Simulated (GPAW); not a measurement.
# Bands by layer and vacuum level of the (111) face of fcc Ag (6-atom slab)

How far below the vacuum do the levels of the (111) face of fcc Ag (6-atom slab) lie, and where along the normal do they sit? Spin–orbit coupling is left out of the bands unless a step names it.

What experiments report for this system:
- Work function, clean surface: 4.62 eV (UPS secondary electron cut-off; sputtered and annealed single-crystal surface; 295 K). “Impact of fluorination on interface energetics and growth of pentacene on Ag(111)”, 2020, pmc:7492695.
- Work function, clean Ag(111) surface: 4.48 eV (secondary electron cutoff, synchrotron photoelectron spectroscopy; single crystal cleaned by Ar+ sputtering and annealing in UHV). “Robust Dipolar Layers between Organic Semiconductors and Silver for Energy-Level Alignment”, 2024, pmc:11009919.
- Work function, clean Ag(111): 4.72 eV (photoelectric measurement; bulk Ag crystal face, literature value; Literature value quoted for comparison with 3D Ag islands). Quoted in “Spatial inhomogeneity and temporal dynamics of a 2D electron gas in interaction with a 2D adatom gas”, 2017, pmc:5587567.

Method: DFT, PBEsol, PAW datasets of GPAW, plane waves, scalar-relativistic, in GPAW 26.7.0.

## Step 1: The structure

The cell holds 6 atoms: 6 Ag. Cell: a = 2.889 Å, b = 2.889 Å, c = 24.794 Å, α = 90.0°, β = 90.0°, γ = 60.0°. It derives from Ag. How the cell was made: stoichiometric; both faces alike. Regions: L1, 1 atom (1 Ag); L2, 1 atom (1 Ag); L3, 1 atom (1 Ag); mid, 1 atom (1 Ag); rest, 2 atoms (2 Ag). Vacuum lies along c.

Coordinates:

```
Ag
1.0
     2.88888    0.00000    0.00000
     1.44444    2.50185    0.00000
     0.00000    0.00000   24.79382
Ag
6
Direct
  0.00000 0.00000 0.73784
  0.33333 0.33333 0.64270
  0.66667 0.66667 0.54757
  0.00000 0.00000 0.45243
  0.33333 0.33333 0.35730
  0.66667 0.66667 0.26216
```

## Step 2: Relaxing the atoms

Levels and vacuum steps follow bond lengths, so the atoms are relaxed first. 2 atoms are held to stand for the bulk.

File run.py:

```python
import json
import numpy as np
from ase import Atoms
from ase.parallel import paropen
from gpaw import GPAW, PW, FermiDirac, Mixer, MixerDif, setup_paths
from ase.constraints import FixAtoms
from ase.optimize import BFGS

setup_paths.insert(0, '.')
atoms = Atoms(['Ag', 'Ag', 'Ag', 'Ag', 'Ag', 'Ag'],
              cell=[[2.888885, 0.0, 0.0], [1.444442, 2.501848, 0.0], [0.0, 0.0, 24.793823]],
              scaled_positions=[[0.0, 0.0, 0.737838], [0.333333, 0.333333, 0.642703], [0.666667, 0.666667, 0.547568], [0.0, 0.0, 0.452432], [0.333333, 0.333333, 0.357297], [0.666667, 0.666667, 0.262162]],
              pbc=(True, True, True))
params = dict(mode=PW(420),
              xc='PBEsol',
              kpts={'size': (12, 12, 1), 'gamma': True},
              occupations=FermiDirac(0.05),
              nbands=-8,
              maxiter=200,
              txt='gs.txt',
              mixer=Mixer(0.05, 8, 80))
atoms.set_constraint(FixAtoms([2, 3]))
atoms.calc = calc = GPAW(**params)
opt = BFGS(atoms, trajectory='relax.traj', logfile='relax.log')
done = opt.run(fmax=0.03, steps=45)
atoms.get_potential_energy()
ef = calc.get_fermi_level()
nk, ns = len(calc.get_ibz_k_points()), calc.get_number_of_spins()
out = dict(free=atoms.get_potential_energy(force_consistent=True), ef=ef, nel=calc.get_number_of_electrons(), cell=atoms.cell[:], frac=atoms.get_scaled_positions(wrap=False),
           eig=[[calc.get_eigenvalues(k, s) for k in range(nk)] for s in range(ns)], forces=atoms.get_forces(apply_constraint=False), done=bool(done))
out['v'] = calc.get_electrostatic_potential().mean(axis=(0, 1))
with paropen('out.json', 'w') as f:
    json.dump(out, f, default=lambda a: a.tolist())
```

On the command line:

```console
$ gpaw-setup -f PBEsol Ag > setup.log
$ OMP_NUM_THREADS=1 mpirun -n 8 gpaw python run.py > run.log
```

Numbers of over 12 decimals in the logs are rounded to 6 here.

Output:

```text
__  _  _
 | _ |_)|_||  |
 |__||  | ||/\| - 26.7.0

units:  Angstrom and eV
cores:  8
OpenMP: True

Versions:

Paths:

Git-hashes:

OMP_NUM_THREADS: 1

Environment variables:
  GPAW_CPUPY:          False
  GPAW_DEBUG:          False
  GPAW_MPI_BACKEND:    cgpaw
  GPAW_MPI_OPTIONS:    None
  GPAW_NO_C_EXTENSION: False
  GPAW_NO_GPU_MPI:     False
  GPAW_TRACE:          False
  GPAW_USE_GPUS:       False

Input parameters:
  mode=PW(ecut=420.0),
  kpts=MonkhorstPack(size=(12, 12, 1), gamma=True),
  maxiter=200,
  mixer=Pulay(name='pulay', nmaxold=8, beta=0.05, weight=80, sigma=0.015, g_ss=None),
  nbands=-8,
  occupations=Occupations(name='fermi-dirac', width=0.05, fixmagmom=False),
  xc=XC(name='PBEsol')

Diagonalizing LCAO Hamiltonian
Converting LCAO to pw mode

       Ag

           Ag

               Ag

       Ag

           Ag

               Ag

Atoms  # Å, Bohr magnetons
|   | symbol |        x |        y |         z |    initial magnetic moments |
|---|--------|----------|----------|-----------|-----------------------------|
| 0 |     Ag | 0.000000 | 0.000000 | 18.293825 | ( 0.0000,  0.0000,  0.0000) |
| 1 |     Ag | 1.444441 | 0.833948 | 15.935064 | ( 0.0000,  0.0000,  0.0000) |
| 2 |     Ag | 2.888886 | 1.667900 | 13.576304 | ( 0.0000,  0.0000,  0.0000) |
| 3 |     Ag | 0.000000 | 0.000000 | 11.217519 | ( 0.0000,  0.0000,  0.0000) |
| 4 |     Ag | 1.444441 | 0.833948 |  8.858759 | ( 0.0000,  0.0000,  0.0000) |
| 5 |     Ag | 2.888886 | 1.667900 |  6.499998 | ( 0.0000,  0.0000,  0.0000) |

Unit cell  # Å
| periodic |        x |        y |         z |   lengths |    angles |
|----------|----------|----------|-----------|-----------|-----------|
|      yes | 2.888885 | 0.000000 |  0.000000 |  2.888885 | 90.000000 |
|      yes | 1.444442 | 2.501848 |  0.000000 |  2.888885 | 90.000000 |
|      yes | 0.000000 | 0.000000 | 24.793823 | 24.793823 | 60.000011 |

Number of symmetries: 1
Symmetry operations  # r_c * U_cc + t_c -> r_c
|   | kind |            matrix            |
|---|------|------------------------------|
| 0 |  E   |  1, 0, 0,  0, 1, 0,  0, 0, 1 |

BZ-sampling:
  Number of BZ points: 144
  Number of IBZ points: 74

  Monkhorst-Pack size: [12, 12, 1]
  Monkhorst-Pack shift: [0.041667, 0.041667, 0.0]

K-points  # in reciprocal-cell coordinates
|     |                                coordinates |     weight |
|-----|--------------------------------------------|------------|
|   0 | ( -0.00000000,  -0.00000000,   0.00000000) | 0.00694444 |
|   1 | ( -0.00000000,   0.08333333,   0.00000000) | 0.01388889 |
|   2 | ( -0.00000000,   0.16666667,   0.00000000) | 0.01388889 |
|   3 | ( -0.00000000,   0.25000000,   0.00000000) | 0.01388889 |
|   4 | ( -0.00000000,   0.33333333,   0.00000000) | 0.01388889 |
|   5 | ( -0.00000000,   0.41666667,   0.00000000) | 0.01388889 |
|   6 | ( -0.00000000,   0.50000000,   0.00000000) | 0.00694444 |
|   7 | (  0.08333333,  -0.41666667,   0.00000000) | 0.01388889 |
|   8 | (  0.08333333,  -0.33333333,   0.00000000) | 0.01388889 |
|   9 | (  0.08333333,  -0.25000000,   0.00000000) | 0.01388889 |
| ... |                                            |            |
|  73 | (  0.50000000,   0.50000000,   0.00000000) | 0.00694444 |

Plane wave coefficients: 3531
Cutoff: 420.0 eV

Spin-components: 1 (collinear spins)
Bands:           59
Projectors:      36
Spin-degeneracy: 2
Datatype:        complex128

  Storage: CPU
  Wave functions: 244_705_568 bytes (30_588_196 per core)
  Projectors: 87_098_592 bytes (10_887_324 per core)

Parallelization:
  kpt:    8
  domain: 1
  band:   1

Density:
  Valence electrons: 102.0
  Components: 1
  Grid points: [ 14  14 120]
  Charge: 0.0  # |e|

Potential:
  Grid points: [ 14  14 120]

species:
  Ag:
    name:    Silver
    Z:       47.0
    valence: 17
    core:    30
    charge:  0.0  # [|e|]
    compensation charges:
      type: gauss
      rc: 0.40  # [Å]
      lmax: 2
    cutoffs:
      filter: 2.35  # [Å]
      core: 2.19  # [Å]
    projectors
    | kind |    occ | energy [eV] | rcut [Å] |
    |------|--------|-------------|----------|
    |   5s |  1.000 |      -4.417 |    1.286 |
    |   4p |  6.000 |     -58.524 |    1.328 |
    |   5p |  0.000 |      -0.670 |    1.328 |
    |   4d | 10.000 |      -7.455 |    1.180 |
    |    s |        |      22.795 |    1.286 |
    |    d |        |      19.756 |    1.180 |

    Using partial waves for Ag as LCAO basis

Reference energy: -867173.805462  # eV

eigensolver:
  PPCG
  Converge bands: occupied
  niter=2

density mixing:
  Pulay-Mixer
  Linear mixing parameters: 0.05
  Old densities: 8
  Fourier metric: weight=80, sigma=0.015

occupation numbers:
  Fermi-Dirac:
    width: 0.0500  # eV

poisson solver:
  ecut: 3360.0  # eV

xc functional:
  name: PBEsol with 2 nearest neighbor stencil

Initialization done in: 2.506 s

convergence criteria:
- Maximum [total energy] change in last 3 cyles: 0.0005 eV / valence electron
- Maximum integral of absolute [dens]ity change: 0.0001 electrons / valence electron
- Maximum integral of absolute [eigenst]ate change: 4e-08 eV^2 / valence electron
maximum number of iterations: 200

SCF iterations
|iter     |     time |      energy | eigst |  dens |
|---------|----------|-------------|-------|-------|
|iter:   1|       0s |  -21.186095 | -0.30 |       |
|iter:   2|       3s |  -20.826357 | -1.91 | -1.31 |
|iter:   3|       7s |  -19.678902 | -1.43 | -1.36 |
|iter:   4|      10s |  -19.648411 | -3.13 | -1.98 |
|iter:   5|      14s |  -19.643638c| -4.12 | -2.02 |
|iter:   6|      18s |  -19.626471c| -3.26 | -2.05 |
|iter:   7|      21s |  -19.617165c| -3.98 | -2.38 |
|iter:   8|      25s |  -19.610614c| -4.02 | -2.54 |
|iter:   9|      28s |  -19.609195c| -4.27 | -2.90 |
|iter:  10|      32s |  -19.609198c| -5.17 | -3.24 |
|iter:  11|      35s |  -19.609186c| -6.27 | -3.68 |
|iter:  12|      39s |  -19.609186c| -5.88 | -3.70 |
|iter:  13|      43s |  -19.609185c| -6.98 | -4.30c|
|iter:  14|      46s |  -19.609186c| -7.53c| -4.37c|

Converged in 14 steps
SCF loop duration: 49.966 s (3.569 s/step)
Energy contributions relative to reference atoms: (reference = -867173.805462)

Energy contributions:
  Kinetic:         -21.193314
  Coulomb:          11.867740
  Zero:              1.289034
  External:          0.000000
  Xc:              -11.564572
  Entropy:          -0.016147
  Spinorbit:         0.000000
  ----------------------------
  Free energy:     -19.617260
  Extrapolated:    -19.609186

dipole moment: (-27.131285, -15.664258, 0.000026)  # |e|*Ang

Fermi level: 2.705
[...]
|---------|----------|-------------|-------|-------|
|iter:   1|     234s |  -19.647665c| -3.52 |       |
[...]
|iter:   7|     256s |  -19.626179c| -7.31 | -4.19c|
|iter:   8|     260s |  -19.626169c| -7.17 | -4.24c|
|iter:   9|     263s |  -19.626169c| -7.56c| -4.62c|

Converged in 9 steps
SCF loop duration: 33.046 s (3.672 s/step)
Energy contributions relative to reference atoms: (reference = -867173.805462)

Energy contributions:
  Kinetic:         -19.125145
  Coulomb:          10.319981
  Zero:              1.267713
  External:          0.000000
  Xc:              -12.081635
  Entropy:          -0.014166
  Spinorbit:         0.000000
  ----------------------------
  Free energy:     -19.633252
  Extrapolated:    -19.626169

dipole moment: (-27.135183, -15.666508, -0.002182)  # |e|*Ang

Fermi level: 2.708
Eigenvalues  # (at kpt = [-0.000, -0.000, 0.000])
| band index |      eig [eV] | occ [0-2] |
|------------|---------------|-----------|
[...]
|        ... |               |           |
[...]
No gap
No difference between direct/indirect transitions

Forces  # eV/Ang
|        x |        y |        z |
|----------|----------|----------|
[...]
Force computation time: 0.423  # s

[...]
Ag

               Ag

Atoms  # Å, Bohr magnetons
|   | symbol |        x |        y |         z |    initial magnetic moments |
|---|--------|----------|----------|-----------|-----------------------------|
[...]
| 4 |     Ag | 1.444476 | 0.833969 |  8.892507 | ( 0.0000,  0.0000,  0.0000) |
| 5 |     Ag | 2.888853 | 1.667880 |  6.595396 | ( 0.0000,  0.0000,  0.0000) |

Unit cell  # Å
| periodic |        x |        y |         z |   lengths |    angles |
|----------|----------|----------|-----------|-----------|-----------|
|      yes | 2.888885 | 0.000000 |  0.000000 |  2.888885 | 90.000000 |
|      yes | 1.444442 | 2.501848 |  0.000000 |  2.888885 | 90.000000 |
|      yes | 0.000000 | 0.000000 | 24.793823 | 24.793823 | 60.000011 |

Initialization done in: 0.573 s

convergence criteria:
- Maximum [total energy] change in last 3 cyles: 0.0005 eV / valence electron
- Maximum integral of absolute [dens]ity change: 0.0001 electrons / valence electron
- Maximum integral of absolute [eigenst]ate change: 4e-08 eV^2 / valence electron
maximum number of iterations: 200

SCF iterations
|iter     |     time |      energy | eigst |  dens |
|---------|----------|-------------|-------|-------|
|iter:   1|     268s |  -20.528487 | -1.97 |       |
|iter:   2|     272s |  -19.645312 | -2.14 | -1.75 |
|iter:   3|     275s |  -19.638298 | -3.95 | -2.58 |
[...]
|iter:   9|     297s |  -19.630144c| -5.83 | -3.70 |
|iter:  10|     301s |  -19.630148c| -6.84 | -4.07c|
|iter:  11|     305s |  -19.630146c| -7.41c| -4.36c|

Converged in 11 steps
SCF loop duration: 40.400 s (3.673 s/step)
Energy contributions relative to reference atoms: (reference = -867173.805462)

Energy contributions:
  Kinetic:         -18.375866
  Coulomb:           9.720162
  Zero:              1.267725
  External:          0.000000
  Xc:              -12.235151
  Entropy:          -0.014033
  Spinorbit:         0.000000
  ----------------------------
  Free energy:     -19.637163
  Extrapolated:    -19.630146

dipole moment: (-27.137234, -15.667692, -0.003538)  # |e|*Ang

Fermi level: 2.704
Eigenvalues  # (at kpt = [-0.000, -0.000, 0.000])
| band index |      eig [eV] | occ [0-2] |
|------------|---------------|-----------|
[...]
|        ... |               |           |
[...]
No gap
No difference between direct/indirect transitions

Forces  # eV/Ang
|        x |        y |        z |
|----------|----------|----------|
[...]
| -0.00001 | -0.00001 |  0.08911 |  # Ag   4
| -0.00001 | -0.00000 | -0.00117 |  # Ag   5

Force computation time: 0.416  # s

       Ag

           Ag

               Ag

       Ag

           Ag

               Ag

Atoms  # Å, Bohr magnetons
|   | symbol |        x |        y |         z |    initial magnetic moments |
|---|--------|----------|----------|-----------|-----------------------------|
| 0 |     Ag | 0.000009 | 0.000005 | 18.159134 | ( 0.0000,  0.0000,  0.0000) |
| 1 |     Ag | 1.444498 | 0.833981 | 15.867333 | ( 0.0000,  0.0000,  0.0000) |
| 2 |     Ag | 2.888886 | 1.667900 | 13.576304 | ( 0.0000,  0.0000,  0.0000) |
| 3 |     Ag | 0.000000 | 0.000000 | 11.217519 | ( 0.0000,  0.0000,  0.0000) |
| 4 |     Ag | 1.444491 | 0.833977 |  8.926323 | ( 0.0000,  0.0000,  0.0000) |
| 5 |     Ag | 2.888837 | 1.667871 |  6.634351 | ( 0.0000,  0.0000,  0.0000) |

Unit cell  # Å
| periodic |        x |        y |         z |   lengths |    angles |
|----------|----------|----------|-----------|-----------|-----------|
|      yes | 2.888885 | 0.000000 |  0.000000 |  2.888885 | 90.000000 |
|      yes | 1.444442 | 2.501848 |  0.000000 |  2.888885 | 90.000000 |
|      yes | 0.000000 | 0.000000 | 24.793823 | 24.793823 | 60.000011 |

Initialization done in: 0.570 s

convergence criteria:
- Maximum [total energy] change in last 3 cyles: 0.0005 eV / valence electron
- Maximum integral of absolute [dens]ity change: 0.0001 electrons / valence electron
- Maximum integral of absolute [eigenst]ate change: 4e-08 eV^2 / valence electron
maximum number of iterations: 200

SCF iterations
|iter     |     time |      energy | eigst |  dens |
|---------|----------|-------------|-------|-------|
|iter:   1|     309s |  -22.601744 | -1.43 |       |
|iter:   2|     313s |  -19.682532 | -1.56 | -1.49 |
|iter:   3|     317s |  -19.658271 | -3.44 | -2.33 |
|iter:   4|     320s |  -19.634549c| -3.19 | -2.47 |
|iter:   5|     324s |  -19.633576c| -4.80 | -2.97 |
|iter:   6|     328s |  -19.633082c| -4.43 | -2.99 |
|iter:   7|     331s |  -19.631194c| -4.81 | -2.97 |
|iter:   8|     335s |  -19.630848c| -5.56 | -3.25 |
|iter:   9|     339s |  -19.630574c| -5.15 | -3.42 |
|iter:  10|     342s |  -19.630570c| -5.96 | -3.77 |
|iter:  11|     346s |  -19.630564c| -7.28 | -4.23c|
|iter:  12|     350s |  -19.630564c| -7.68c| -4.23c|

Converged in 12 steps
SCF loop duration: 44.179 s (3.682 s/step)
Energy contributions relative to reference atoms: (reference = -867173.805462)

Energy contributions:
  Kinetic:         -16.960902
  Coulomb:           8.592485
  Zero:              1.266853
  External:          0.000000
  Xc:              -12.521982
  Entropy:          -0.014035
  Spinorbit:         0.000000
  ----------------------------
  Free energy:     -19.637581
  Extrapolated:    -19.630564

dipole moment: (-27.140433, -15.669540, -0.003171)  # |e|*Ang

Fermi level: 2.699
Eigenvalues  # (at kpt = [-0.000, -0.000, 0.000])
| band index |      eig [eV] | occ [0-2] |
|------------|---------------|-----------|
[...]
|        ... |               |           |
[...]
|         51 |        -0.203 |     2.000 |
|         52 |         0.364 |     2.000 |
|         53 |         2.183 |     2.000 |
|         54 |         2.818 |     0.170 |
|         55 |         6.920 |     0.000 |
|         56 |         7.059 |     0.000 |
|         57 |         8.387 |     0.000 |
|         58 |         8.676 |     0.000 |

No gap
No difference between direct/indirect transitions

Forces  # eV/Ang
|        x |        y |        z |
|----------|----------|----------|
|  0.00004 |  0.00002 |  0.02442 |  # Ag   0
| -0.00002 | -0.00001 |  0.00932 |  # Ag   1
| -0.00002 | -0.00001 | -0.22134 |  # Ag   2
|  0.00004 |  0.00002 |  0.21868 |  # Ag   3
| -0.00005 | -0.00003 | -0.00746 |  # Ag   4
|  0.00002 |  0.00001 | -0.02116 |  # Ag   5

Force computation time: 0.421  # s

timing:  # [seconds]
  Total:  356.964  # ━━━━━━━━━━━━━━━━━━━━━━━━━━━━━━━━━━━━━━━━━━━━━━━━━━━━━━━━
  Init:     2.089  # ╸
  SCF:    346.825  # ━━━━━━━━━━━━━━━━━━━━━━━━━━━━━━━━━━━━━━━━━━━━━━━━━━━━━━╸
  Forces:   3.326  # ╸
  Move:     3.949  # ╸

Max RSS: 244.855  # MiB
```

Elapsed: 6 min, on 8 MPI ranks of Arm Neoverse V1, shared host; 48 min of CPU time.

Step by step:

```tsv
step	energy less that of the first step (eV)	largest force (eV/Å)
1	0.0000	0.1833
2	-0.0010	0.1562
3	-0.0063	0.1387
4	0.0207	0.4991
5	-0.0162	0.1317
6	-0.0170	0.1354
7	-0.0210	0.0902
8	-0.0214	0.0244
```

The atoms that moved most (Å):

```tsv
atom	dx	dy	dz	length
Ag1	0.000	0.000	-0.135	0.135
Ag6	0.000	0.000	0.134	0.134
Ag2	0.000	0.000	-0.068	0.068
Ag5	0.000	0.000	0.068	0.068
```

The relaxed structure:

```
Ag
1.0
     2.88889    0.00000    0.00000
     1.44444    2.50185    0.00000
     0.00000    0.00000   24.79382
Ag
6
Direct
  0.00000 0.00000 0.73241
  0.33335 0.33335 0.63997
  0.66667 0.66667 0.54757
  0.00000 0.00000 0.45243
  0.33334 0.33334 0.36002
  0.66666 0.66666 0.26758
```

Numbers from this step:

```yaml
free_energy: -19.64 eV
fermi_energy: 2.699 eV
work_function_upper_face: 4.560 eV
work_function_lower_face: 4.560 eV
```

The relaxation ends 3.6 meV an atom lower, with a reported largest force of 0.024 eV/Å.

(Part 1 of 3 ends here.)

[Logs are printed without paths, hosts, clocks, repeated set-up lines and the standing remarks that a program may print on its own settings, such as how far it seeks lower states.]

[Hosts, paths, dates, database ids (printed as entryN), source tags and the programs' standing remarks are cut or masked in the printed files.]

[Maps of the electrostatic potential energy from the unnamed code leave out the sawtooth potential of an applied field or a dipole correction, so their vacuum need not be flat; work functions include it.]
